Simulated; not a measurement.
# The complex V_P-Be_B in BP (F-43m) at charge +2

How does the lattice of BP (F-43m) respond to V_P-Be_B at charge +2, and which states lie at the filling edge? The model is a cell of 54 host atoms with 1 site emptied and Be put on another atom's site.

Main program and level: unnamed code; plane-wave PAW DFT, r2SCAN; relaxation and single points of a defect supercell at fixed charge in a uniform background.

## 1. The structure

The cell holds 53 atoms: 26 B, 26 P and 1 Be. Cell: a = 9.623 Å, b = 9.623 Å, c = 9.623 Å, α = 60.0°, β = 60.0°, γ = 60.0°. It derives from BP (space group F-43m). Nearest the centre at fractional (0.292, 0.625, 0.625): Be34 at 0.98 Å, P15 at 2.47 Å, P11 at 2.47 Å, P27 at 2.47 Å, B16 at 2.47 Å, B28 at 2.47 Å, B32 at 2.47 Å, B5 at 3.35 Å. The cell carries charge +2.

The host's dielectric constants go in as inputs: 9.31 for the electrons alone, 9.42 with the ions, computed on the host (DFPT, PBEsol, on the r2SCAN cell), and a cell off the functional's own equilibrium shifts the ionic part.

The cell's shortest repeat is 9.6 Å.

The run is spin-polarised, with the moment locked to 2 μB.

## 2. Geometry, r2SCAN

Each atom starts 0.05 Å or so off its site in a random direction: a symmetric start keeps its symmetry, and would miss off-centre moves and Jahn–Teller distortions. Forces are taken on a 2×2×2 shifted mesh. The cell holds 2 electrons fewer than the neutral one, with a uniform background that keeps it neutral on the whole. The moment is locked at 2 μB to get this spin state; other moments, where tried, are runs of their own.

Input file qp2_M2.relax/input.yaml:

```yaml
crystal:
  lattice:
    - [0.0, 6.80455623, 6.80455623]
    - [6.80455623, 0.0, 6.80455623]
    - [6.80455623, 6.80455623, 0.0]
  atoms:
    - { symbol: B, position: [0.0, 0.0, 0.0] }
    - { symbol: P, position: [0.25, 0.25, 0.25] }
    - { symbol: B, position: [0.0, 0.0, 0.33333333] }
    - { symbol: P, position: [0.25, 0.25, 0.58333333] }
    - { symbol: B, position: [0.0, 0.0, 0.66666667] }
    - { symbol: P, position: [0.25, 0.25, 0.91666667] }
    - { symbol: B, position: [0.0, 0.33333333, 0.0] }
    - { symbol: P, position: [0.25, 0.58333333, 0.25] }
    - { symbol: B, position: [0.0, 0.33333333, 0.33333333] }
    - { symbol: B, position: [0.0, 0.33333333, 0.66666667] }
    - { symbol: P, position: [0.25, 0.58333333, 0.91666667] }
    - { symbol: B, position: [0.0, 0.66666667, 0.0] }
    - { symbol: P, position: [0.25, 0.91666667, 0.25] }
    - { symbol: B, position: [0.0, 0.66666667, 0.33333333] }
    - { symbol: P, position: [0.25, 0.91666667, 0.58333333] }
    - { symbol: B, position: [0.0, 0.66666667, 0.66666667] }
    - { symbol: P, position: [0.25, 0.91666667, 0.91666667] }
    - { symbol: B, position: [0.33333333, 0.0, 0.0] }
    - { symbol: P, position: [0.58333333, 0.25, 0.25] }
    - { symbol: B, position: [0.33333333, 0.0, 0.33333333] }
    - { symbol: P, position: [0.58333333, 0.25, 0.58333333] }
    - { symbol: B, position: [0.33333333, 0.0, 0.66666667] }
    - { symbol: P, position: [0.58333333, 0.25, 0.91666667] }
    - { symbol: B, position: [0.33333333, 0.33333333, 0.0] }
    - { symbol: P, position: [0.58333333, 0.58333333, 0.25] }
    - { symbol: B, position: [0.33333333, 0.33333333, 0.33333333] }
    - { symbol: P, position: [0.58333333, 0.58333333, 0.58333333] }
    - { symbol: B, position: [0.33333333, 0.33333333, 0.66666667] }
    - { symbol: P, position: [0.58333333, 0.58333333, 0.91666667] }
    - { symbol: B, position: [0.33333333, 0.66666667, 0.0] }
    - { symbol: P, position: [0.58333333, 0.91666667, 0.25] }
    - { symbol: B, position: [0.33333333, 0.66666667, 0.33333333] }
    - { symbol: P, position: [0.58333333, 0.91666667, 0.58333333] }
    - { symbol: Be, position: [0.33333333, 0.66666667, 0.66666667] }
    - { symbol: P, position: [0.58333333, 0.91666667, 0.91666667] }
    - { symbol: B, position: [0.66666667, 0.0, 0.0] }
    - { symbol: P, position: [0.91666667, 0.25, 0.25] }
    - { symbol: B, position: [0.66666667, 0.0, 0.33333333] }
    - { symbol: P, position: [0.91666667, 0.25, 0.58333333] }
    - { symbol: B, position: [0.66666667, 0.0, 0.66666667] }
    - { symbol: P, position: [0.91666667, 0.25, 0.91666667] }
    - { symbol: B, position: [0.66666667, 0.33333333, 0.0] }
    - { symbol: P, position: [0.91666667, 0.58333333, 0.25] }
    - { symbol: B, position: [0.66666667, 0.33333333, 0.33333333] }
    - { symbol: P, position: [0.91666667, 0.58333333, 0.58333333] }
    - { symbol: B, position: [0.66666667, 0.33333333, 0.66666667] }
    - { symbol: P, position: [0.91666667, 0.58333333, 0.91666667] }
    - { symbol: B, position: [0.66666667, 0.66666667, 0.0] }
    - { symbol: P, position: [0.91666667, 0.91666667, 0.25] }
    - { symbol: B, position: [0.66666667, 0.66666667, 0.33333333] }
    - { symbol: P, position: [0.91666667, 0.91666667, 0.58333333] }
    - { symbol: B, position: [0.66666667, 0.66666667, 0.66666667] }
    - { symbol: P, position: [0.91666667, 0.91666667, 0.91666667] }
  host:
    repeats: [3, 3, 3]
    atoms:
      - { symbol: B, position: [0.0, 0.0, 0.0] }
      - { symbol: P, position: [0.75, 0.75, 0.75] }
total_charge: 2
basis:
  ecutwfc: 500
  xc_grid: 2
hamiltonian:
  xc: r2scan
  pseudopotentials: { kind: paw, paw: { folder: soft_1 } }
kpoints:
  mp_grid: { grid: [2, 2, 2], shift: [0.5, 0.5, 0.5] }
magnetization:
  spin_polarized: true
  initial_magnetization: 2
  spin_locking: { lock_magnetization: hard }
scf:
  occupations: { method: fixed }
  max_iter: 60
output:
  forces: true
  charged_corrections:
    epsilon: 9.31
    static_epsilon: 9.42
    defect_position: [0.291667, 0.625, 0.625]
relax:
  f_tol: 0.02
  max_steps: 80
  random_displacement: { amplitude: 0.05, seed: 6927 }
checkpoint:
  write: "../qp2_M2.relax.run"
  compress: false
  write_wavefunctions: true
  write_every: 100000
```

On the command line:

```
> dft run input.yaml --threads 4 --pin off --max-ram 7536MiB --backend cpu --events-out ev --progress --plain --runs-dir out
```

Numbers of over 12 decimals in the logs are rounded to 6 here.

Log:

```text
[... repeated set-up lines and file paths are left out, and long positions are rounded to six places ...]
Warning: This run holds its total moment fixed (magnetization.spin_locking.lock_magnetization: hard) and mixes its density by anderson or broyden (scf.mixing.algorithm, typed or taken by auto). [...]
Engine: dft, aarch64-unknown-linux-gnu
Pseudopotentials: kind: paw
Pseudopotential: B, paw, valence charge 3, recommended cutoff 500 eV (meta_gga), soft_1/B.paw
Pseudopotential: P, paw, valence charge 5, recommended cutoff 500 eV (meta_gga), soft_1/P.paw
Pseudopotential: Be, paw, valence charge 2, recommended cutoff 500 eV (meta_gga), soft_1/Be.paw
Functional definition: r2SCAN
  parameter k0 = 0.174
  parameter k1 = 0.065
  parameter a1 = 4.9479
  exchange = r2scan_x(k0 = k0, k1 = k1, a1 = a1)
  correlation = r2scan_c
Crystal: 53 atoms, lattice volume = 630.129 Å³
Basis set: ecut = 500 eV, 16049 PW (Γ), exchange–correlation on 144×144×144 points (8 copies of the dense FFT grid, shifted against one another)
Bands: 158, of which v1, the nominal top of the filled ones, is band 104 counted from 1 (103 counted from 0)
Symmetry: 1 space group operations
k-points: 4 of 8 (time reversal used)
Non-local potential: B, projectors of the file, l = 0: 2, l = 1: 2, l = 2: 1
Non-local potential: P, projectors of the file, l = 0: 2, l = 1: 2, l = 2: 1
Non-local potential: Be, projectors of the file, l = 0: 2, l = 1: 2, l = 2: 1
PAW form: soft (Blöchl's): semilocal exchange-correlation on the pseudo side does not see the compensation charge
PAW frozen core: B, regenerated for the run's functional (the file was generated under x = pbe(κ = 0.804, μ = 0.219515), c = pbe(β = 0.066725))
PAW frozen core: P, regenerated for the run's functional (the file was generated under x = pbe(κ = 0.804, μ = 0.219515), c = pbe(β = 0.066725))
PAW frozen core: Be, regenerated for the run's functional (the file was generated under x = pbe(κ = 0.804, μ = 0.219515), c = pbe(β = 0.066725))
PAW one-centre angular grid: B, 302 points (default); XC on 223 of its mesh's 2233 points in the sphere
PAW one-centre angular grid: P, 302 points (default); XC on 160 Gauss nodes
PAW one-centre angular grid: Be, 302 points (default); XC on 224 Gauss nodes
Initial density: superposition of atomic densities (chi_scale 0.1, normalization cell, long waves kept (reshape's long-wave potential 0.06 eV rms))
Starting moments: Σ|m| = 2 μB on 53 of 53 sites
Initial wavefunctions: pseudopotential atomic-orbital guess
Functional: x = r2scan, c = r2scan; τ floored in thin density (d = 2e-4 eV/Å³)
SCF iter   1: F=—  HF=-23947.242964 eV  |F-HF|=—  |Δ(HF+E_count)|=         —  Δρ=4.18e-2 (↑4.18e-2 ↓4.10e-2)  dr2=4.75e1  dr2_τ=1.24e0  dr2_m=2.18e-2  M=2.000 μB ∫|m|=2.001 μB  β_m=1.20  ethr=3.10e-3  ⟨swp⟩=5.0  Hψ=4782  notcnv=0  defer=404
preconditioner: auto → Resta (q_TF=auto, 2.268 Å⁻¹)  ε∞=4.5  [insulator: Δε(μ)=0.123 eV  Ē_g=11.477 eV  n_scr=136 (ndim 8)  ℏωp=21.3 eV  f_vac=0.000  ε∞_Penn≈4.5]
spin=Collinear: Resta preconditioning applied to the charge; magnetization (m = ρ↑ − ρ↓) channel mixes plain (no charge-response kernel on spin).
SCF iter   2: F=—  HF=-23941.083735 eV  |F-HF|=—  |Δ(HF+E_count)|=    6.16e0  Δρ=2.90e-2 (↑2.90e-2 ↓2.88e-2)  dr2=2.17e1  dr2_τ=4.49e-2  dr2_m=5.19e-4  M=2.000 μB ∫|m|=2.074 μB  β_m=1.20  ethr=3.10e-3  ⟨swp⟩=2.4  Hψ=1940  notcnv=0  defer=413  κ⁻¹=1.0e0(r=1)
SCF iter   3: F=—  HF=-23937.960000 eV  |F-HF|=—  |Δ(HF+E_count)|=    3.12e0  Δρ=9.94e-3 (↑9.82e-3 ↓9.94e-3)  dr2=2.37e0  dr2_τ=8.39e-3  dr2_m=8.86e-4  M=2.000 μB ∫|m|=2.119 μB  β_m=1.20  ethr=3.10e-3  ⟨swp⟩=2.9  Hψ=1734  notcnv=0  defer=416  κ⁻¹=5.7e-2(r=2)
SCF iter   4: F=—  HF=-23937.876426 eV  |F-HF|=—  |Δ(HF+E_count)|=   8.36e-2  Δρ=4.92e-3 (↑4.92e-3 ↓4.92e-3)  dr2=6.99e-1  dr2_τ=1.81e-3  dr2_m=1.29e-4  M=2.000 μB ∫|m|=2.071 μB  β_m=1.20  ethr=1.14e-3  ⟨swp⟩=2.2  Hψ=1167  notcnv=0  defer=416  κ⁻¹=8.3e-3(r=3)
SCF iter   5: F=—  HF=-23937.855593 eV  |F-HF|=—  |Δ(HF+E_count)|=   2.08e-2  Δρ=1.23e-3 (↑1.05e-3 ↓1.23e-3)  dr2=3.91e-2  dr2_τ=4.19e-4  dr2_m=3.71e-4  M=2.000 μB ∫|m|=2.046 μB  β_m=1.20  ethr=3.36e-4  ⟨swp⟩=2.5  Hψ=1478  notcnv=0  defer=416  κ⁻¹=1.9e-4(r=4)
SCF iter   6: F=—  HF=-23937.858646 eV  |F-HF|=—  |Δ(HF+E_count)|=   3.05e-3  Δρ=8.60e-4 (↑8.40e-4 ↓8.60e-4)  dr2=1.60e-2  dr2_τ=1.41e-4  dr2_m=1.67e-5  M=2.000 μB ∫|m|=2.063 μB  β_m=1.20  ethr=1.88e-5  ⟨swp⟩=2.8  Hψ=1609  notcnv=0  defer=416  κ⁻¹=1.9e-4(r=5)
SCF iter   7: F=—  HF=-23937.863834 eV  |F-HF|=—  |Δ(HF+E_count)|=   5.19e-3  Δρ=3.13e-4 (↑3.01e-4 ↓3.13e-4)  dr2=2.05e-3  dr2_τ=2.77e-5  dr2_m=2.89e-5  M=2.000 μB ∫|m|=2.075 μB  β_m=1.20  ethr=7.69e-6  ⟨swp⟩=2.8  Hψ=1625  notcnv=0  defer=416  κ⁻¹=1.5e-5(r=6)
SCF iter   8: F=—  HF=-23937.864187 eV  |F-HF|=—  |Δ(HF+E_count)|=   3.53e-4  Δρ=2.20e-4 (↑2.20e-4 ↓2.17e-4)  dr2=8.44e-4  dr2_τ=8.97e-6  dr2_m=4.76e-6  M=2.000 μB ∫|m|=2.070 μB  β_m=1.20  ethr=9.86e-7  ⟨swp⟩=2.0  Hψ=1690  notcnv=0  defer=416  κ⁻¹=9.0e-6(r=7)
SCF iter   9: F=—  HF=-23937.864644 eV  |F-HF|=—  |Δ(HF+E_count)|=   4.56e-4  Δρ=3.56e-5 (↑3.56e-5 ↓2.83e-5)  dr2=2.23e-5  dr2_τ=3.36e-7  dr2_m=1.53e-6  M=2.000 μB ∫|m|=2.068 μB  β_m=1.20  ethr=4.06e-7  ⟨swp⟩=2.0  Hψ=1674  notcnv=0  defer=416  κ⁻¹=5.3e-7(r=8)
SCF iter  10: F=—  HF=-23937.864660 eV  |F-HF|=—  |Δ(HF+E_count)|=   1.65e-5  Δρ=1.94e-5 (↑1.94e-5 ↓1.82e-5)  dr2=1.08e-5  dr2_τ=1.12e-7  dr2_m=9.56e-8  M=2.000 μB ∫|m|=2.068 μB  β_m=1.20  ethr=4.81e-9  ⟨swp⟩=5.1  Hψ=3687  notcnv=0  κ⁻¹=2.9e-7(r=8)
SCF iter  11: F=—  HF=-23937.864660 eV  |F-HF|=—  |Δ(HF+E_count)|=   5.45e-8  Δρ=1.04e-5 (↑9.12e-6 ↓1.04e-5)  dr2=2.34e-6  dr2_τ=2.59e-8  dr2_m=4.35e-8  M=2.000 μB ∫|m|=2.068 μB  β_m=1.20  ethr=4.81e-9  ⟨swp⟩=4.6  Hψ=3283  notcnv=0  κ⁻¹=1.0e-6(r=8)
SCF iter  12: F=-23937.864662 eV  HF=-23937.864661 eV  |F-HF|=3.32e-7  |Δ(HF+E_count)|=   1.36e-6  Δρ=4.33e-6 (↑4.33e-6 ↓4.23e-6)  dr2=6.03e-7  dr2_τ=6.05e-9  dr2_m=7.06e-9  M=2.000 μB ∫|m|=2.068 μB  ethr=1.13e-9  ⟨swp⟩=4.0  Hψ=2737  notcnv=0
SCF 1 converged in 12 iterations: F = -23937.864662 eV  dr2 = 6.03e-7
  greatest PAW one-centre occupation: 0.772 electrons in one spin orbital (limit 2), on the P atom at site 10 (counted from 0), in its partial waves of l = 0
relax step   1: F+E_penalty+E_count = -23937.86466172 eV  Δ(F+E_penalty+E_count) = +0.000e0 eV  max|allowed force component| = 2.246e0 eV/Å  Δτ_max = 0.0000 Å  (12 SCF iters, dr2 threshold 1.00e-5 eV, accepted)
[... the SCF cycles and remarks between the steps are left out from here to the last step ...]
relax step   2: F+E_penalty+E_count = -23939.47784507 eV  Δ(F+E_penalty+E_count) = -1.613e0 eV  max|allowed force component| = 8.843e-1 eV/Å  Δτ_max = 0.1797 Å  (8 SCF iters, dr2 threshold 1.00e-4 eV, accepted)
relax step   3: F+E_penalty+E_count = -23939.90285819 eV  Δ(F+E_penalty+E_count) = -4.250e-1 eV  max|allowed force component| = 1.319e-1 eV/Å  Δτ_max = 0.0987 Å  (8 SCF iters, dr2 threshold 4.89e-5 eV, accepted)
relax step   4: F+E_penalty+E_count = -23939.90301006 eV  Δ(F+E_penalty+E_count) = -1.519e-4 eV  max|allowed force component| = 1.302e-1 eV/Å  Δτ_max = 0.0299 Å  (9 SCF iters, dr2 threshold 1.09e-6 eV, accepted)
relax step   5: F+E_penalty+E_count = -23939.91304270 eV  Δ(F+E_penalty+E_count) = -1.003e-2 eV  max|allowed force component| = 7.569e-3 eV/Å  Δτ_max = 0.0179 Å  (8 SCF iters, dr2 threshold 1.06e-6 eV, accepted)
iter 1 solved again at ethr=2.16e-11 eV; its pass at ethr=3.10e-3 eV (dr2=4.49e-8 eV) is discarded
SCF iter   1: F=—  HF=-23939.913043 eV  |F-HF|=—  |Δ(HF+E_count)|=         —  Δρ=1.30e-6 (↑1.30e-6 ↓1.15e-6)  dr2=4.49e-8  dr2_τ=2.48e-10  dr2_m=9.07e-10  M=2.000 μB ∫|m|=2.094 μB  β_m=1.20  ethr=2.16e-11  ⟨swp⟩=1.0  Hψ=2984  notcnv=0  defer=416
SCF iter   2: F=-23939.913043 eV  HF=-23939.913043 eV  |F-HF|=1.44e-8  |Δ(HF+E_count)|=   1.40e-8  Δρ=9.38e-7 (↑9.38e-7 ↓8.69e-7)  dr2=2.66e-8  dr2_τ=6.74e-11  dr2_m=7.31e-11  M=2.000 μB ∫|m|=2.094 μB  ethr=2.16e-11  ⟨swp⟩=1.6  Hψ=3021  notcnv=0
SCF 6 converged in 2 iterations: F = -23939.913043 eV  dr2 = 2.66e-8
relax step   6: F+E_penalty+E_count = -23939.91304271 eV  Δ(F+E_penalty+E_count) = -7.687e-9 eV  max|allowed force component| = 7.561e-3 eV/Å  Δτ_max = 0.0000 Å  (2 SCF iters, accepted)
NSCF: frozen V_eff on 4 k-points
the band table was solved once a step of the walk had ended and its energy, with any forces and stress, was formed, with the checks that follow a solve (7985 applications of the Hamiltonian). They found nothing against the state; [...]
iter 1 solved again at ethr=1.28e-11 eV; its pass at ethr=3.10e-3 eV (dr2=2.66e-8 eV) is discarded
SCF iter   1: F=—  HF=-23939.913043 eV  |F-HF|=—  |Δ(HF+E_count)|=         —  Δρ=9.38e-7 (↑9.38e-7 ↓8.68e-7)  dr2=2.65e-8  dr2_τ=6.74e-11  dr2_m=7.55e-11  M=2.000 μB ∫|m|=2.094 μB  β_m=1.20  ethr=1.28e-11  ⟨swp⟩=1.0  Hψ=3520  notcnv=0
SCF iter   2: F=-23939.913043 eV  HF=-23939.913043 eV  |F-HF|=1.07e-8  |Δ(HF+E_count)|=   7.22e-9  Δρ=7.17e-7 (↑7.17e-7 ↓6.93e-7)  dr2=1.63e-8  dr2_τ=3.93e-11  dr2_m=7.12e-12  M=2.000 μB ∫|m|=2.094 μB  ethr=1.28e-11  ⟨swp⟩=2.6  Hψ=2133  notcnv=0
SCF 7 converged in 2 iterations: F = -23939.913043 eV  dr2 = 1.63e-8
NSCF: frozen V_eff on 4 k-points
the band table was solved once a step of the walk had ended and its energy, with any forces and stress, was formed, with the checks that follow a solve (4868 applications of the Hamiltonian). They found nothing against the state; [...]
SCF converged after 2 iterations
Stability not checked: this state was not tested for a lower state beside it, because the mixer in use, unlike msr1, does not test its closes by its own steps (another_mixer; see scf.mixing.algorithm and scf.lower_state_search)
Magnetization: 2.0000 μB (105.0000 up, 103.0000 down)
Absolute magnetization: 2.0955 μB (∫|ρ↑−ρ↓|, with the PAW one-centre terms)
Spin contamination: 0.0107 ħ² per cell (⟨S²⟩ above its minimum at these occupations)
Per-site moments (μB) at R_I (Å): [(0.00731071, 0.806776), (0.020158, 0.806115), (0.00778253, 0.805366), [... 50 left out ...]
Free energy (F): -23939.913043 eV
Harris-Foulkes:  -23939.913043 eV  (|F-HF|=1.07e-8)
Internal energy: -23939.913043 eV  (E = F + TS)
E sigma→0 (E₀):  -23939.913043 eV
Fermi energy:    8.429007 (↑ 8.495985, ↓ 8.142264) eV
--- Per-component energies (eV) ---
  E_band       = 419.162988
  E_kinetic    = 3114.091421
  E_local      = -1904.206930  (includes V_loc(G=0)·N_el)
  E_nonlocal   = 1014.265032
  E_hartree    = 576.395046
  E_xc         = -2632.598845
  E_vxc        = -2819.528789  (∫ρ·V_xc dr)
  E_paw        = -16845.517821  (= ΣΔE_a)
  E_vpaw       = -266.114744  (= ΣTr[D̂ρ^β])
  E_aug_tail   = 0.000007  (compensation charges beyond the density's cutoff)
  E_vtau       = 127.867699  (kinetic-family band-sum trace: ∫τ·v_τ [+ j·A + Jᵃ·Aᵃ] dr)
  E_ewald      = -7259.487529
  E_core_change = -2.853423  (= ΣΔE_core)
  E_smearing   = -0.000000  (= −TS)
  E_closure    = 0.000000  (closes the sum)
  E_deformation_potential = 31.726872  (in the stress; not in F)
  Σ components = -23939.913043   (vs F -23939.913043, Δ=0.00e0)
--- Forces (eV/Å), atoms counted from 1 ---
  atom   1  B     -0.00075412     0.00137788    -0.00070899
  atom   2  P     -0.00147988    -0.00244917    -0.00041892
  [... 2 atoms left out ...]
  atom   5  B      0.00021763     0.00316400    -0.00227951
  [... 5 atoms left out ...]
  atom  11  P      0.00126276     0.00194407     0.00178125
  atom  12  B     -0.00003274    -0.00138268    -0.00039008
  [... 2 atoms left out ...]
  atom  15  P     -0.00108083    -0.00389101     0.00355665
  atom  16  B      0.00292744     0.00075523     0.00260398
  [... 3 atoms left out ...]
  atom  20  B     -0.00272874     0.00341796    -0.00196675
  [... 6 atoms left out ...]
  atom  27  P      0.00184238    -0.00021408     0.00176089
  atom  28  B     -0.00049907     0.00401194     0.00063029
  [... 3 atoms left out ...]
  atom  32  B      0.00040818    -0.00042886     0.00627254
  [... 1 atom left out ...]
  atom  34  Be    -0.00603519    -0.00272407    -0.00750938
  [... 19 atoms left out ...]
  max |Σ_I F_I| component: 4.57e-3 eV/Å
--- Charged-cell corrections in eV (Makov–Payne, q = +2.000 e, ε = 9.420) ---
  F (periodic)     = -23939.913043  (uncorrected; the corrections below are reported, never added to it)
  E_corr1          = +1.029977  (monopole, q²α_M/2εL)
  F Makov-Payne    = -23938.883066  (F + E_corr1; no measured alignment; for a localised charge, not one spread in a band: unchecked)
  no potential alignment in this run, which stands beside a crystal: run the host's input off dft write-host-input, and read the two finished runs by dft place-levels (neither reads a slab, a wire or a sheet, whose cell leaves a vacuum)
--- Band table (eV; the first three rows and the last of 8) ---
  k-point 0 ↑: bands = ["-7.2152", "-6.2086", "-5.6290", "-5.6289", [... 150 left out ...] "14.9245", "15.2300", "15.4729", "15.4731"]
  k-point 1 ↑: bands = ["-6.8930", "-6.5306", "-6.1984", "-5.9417", [... 150 left out ...] "15.2146", "15.2726", "15.3213", "15.3344"]
  [... further k-points left out ...]
--- Relaxed structure (6 steps of the walk, 6 accepted, 0 SCFs on fresh bases) ---
  F+E_penalty+E_count = -23939.91304271 eV   max|allowed force component| = 7.561e-3 eV/Å
  atoms:
    - { symbol: B, position: [0.000526, -0.001372, 0.000292] }
    - { symbol: P, position: [0.250751, 0.249610, 0.251323] }
    [... 2 atoms left out ...]
    - { symbol: B, position: [-0.001307, 0.000860, 0.667615] }
    [... 5 atoms left out ...]
    - { symbol: P, position: [0.246182, 0.577634, 0.925762] }
    - { symbol: B, position: [-0.001304, 0.665931, 0.002536] }
    [... 2 atoms left out ...]
    - { symbol: P, position: [0.246182, 0.924099, 0.579350] }
    - { symbol: B, position: [-0.028444, 0.675929, 0.677636] }
    [... 3 atoms left out ...]
    - { symbol: B, position: [0.334463, 0.000869, 0.331836] }
    [... 6 atoms left out ...]
    - { symbol: P, position: [0.592677, 0.577624, 0.579338] }
    - { symbol: B, position: [0.344450, 0.303078, 0.677621] }
    [... 3 atoms left out ...]
    - { symbol: B, position: [0.344434, 0.675885, 0.304821] }
    [... 1 atom left out ...]
    - { symbol: Be, position: [0.329316, 0.660786, 0.662385] }
    [... 19 atoms left out ...]
```

Elapsed: 6.6 min, on 4 threads of Arm Neoverse V1, shared host; peak memory 3.5 GiB.

Relaxation path:

| step | energy less that of the first step (eV) | largest force component (eV/Å) |
| --- | --- | --- |
| 1 | 0.0000 | 2.2464 |
| 2 | -1.6132 | 0.8843 |
| 3 | -2.0382 | 0.1319 |
| 4 | -2.0383 | 0.1302 |
| 5 | -2.0484 | 0.0076 |
| 6 | -2.0484 | 0.0076 |

The atoms that moved most (Å, from the sites as typed, ahead of the random displacement, the mean shift of all atoms taken out):

| atom | dx | dy | dz | length |
| --- | --- | --- | --- | --- |
| B16 | 0.145 | -0.124 | -0.124 | 0.228 |
| B28 | -0.124 | 0.145 | -0.124 | 0.227 |
| B32 | -0.124 | -0.124 | 0.144 | 0.227 |
| Be34 | -0.062 | -0.062 | -0.061 | 0.107 |
| P27 | -0.059 | 0.031 | 0.031 | 0.073 |
| P15 | 0.031 | -0.058 | 0.031 | 0.073 |
| P11 | 0.030 | 0.031 | -0.059 | 0.073 |
| P51 | 0.007 | 0.003 | 0.029 | 0.030 |

The largest force component ends at 0.0076 eV/Å, within the tolerance of 0.02 eV/Å. The energy fell by 2.05 eV, counted from the randomly displaced start.

Neighbours of the ideal centre at the end:

| atom | distance (Å) |
| --- | --- |
| Be34 | 0.871 |
| P15 | 2.517 |
| P11 | 2.528 |
| P27 | 2.530 |
| B16 | 2.677 |
| B32 | 2.677 |
| B28 | 2.688 |
| P51 | 3.344 |
| P13 | 3.345 |
| P47 | 3.352 |
| P25 | 3.353 |
| P6 | 3.361 |
| P21 | 3.361 |
| B5 | 3.366 |
| B20 | 3.367 |
| B12 | 3.374 |

[end of part 1 of 2]

[Logs are printed without paths, hosts, clocks, repeated set-up lines and the standing remarks that a program may print on its own settings, such as how far it seeks lower states.]

[Hosts, paths, dates, database ids (printed as entryN), source tags and the programs' standing remarks are cut or masked in the printed files.]

[A defect's name tells the site on which it was built; relaxed atoms can leave that site.]

[For some hosts the program warned that the k-mesh of the response run may be too coarse for force constants and the static dielectric constant; such warnings are not shown here.]
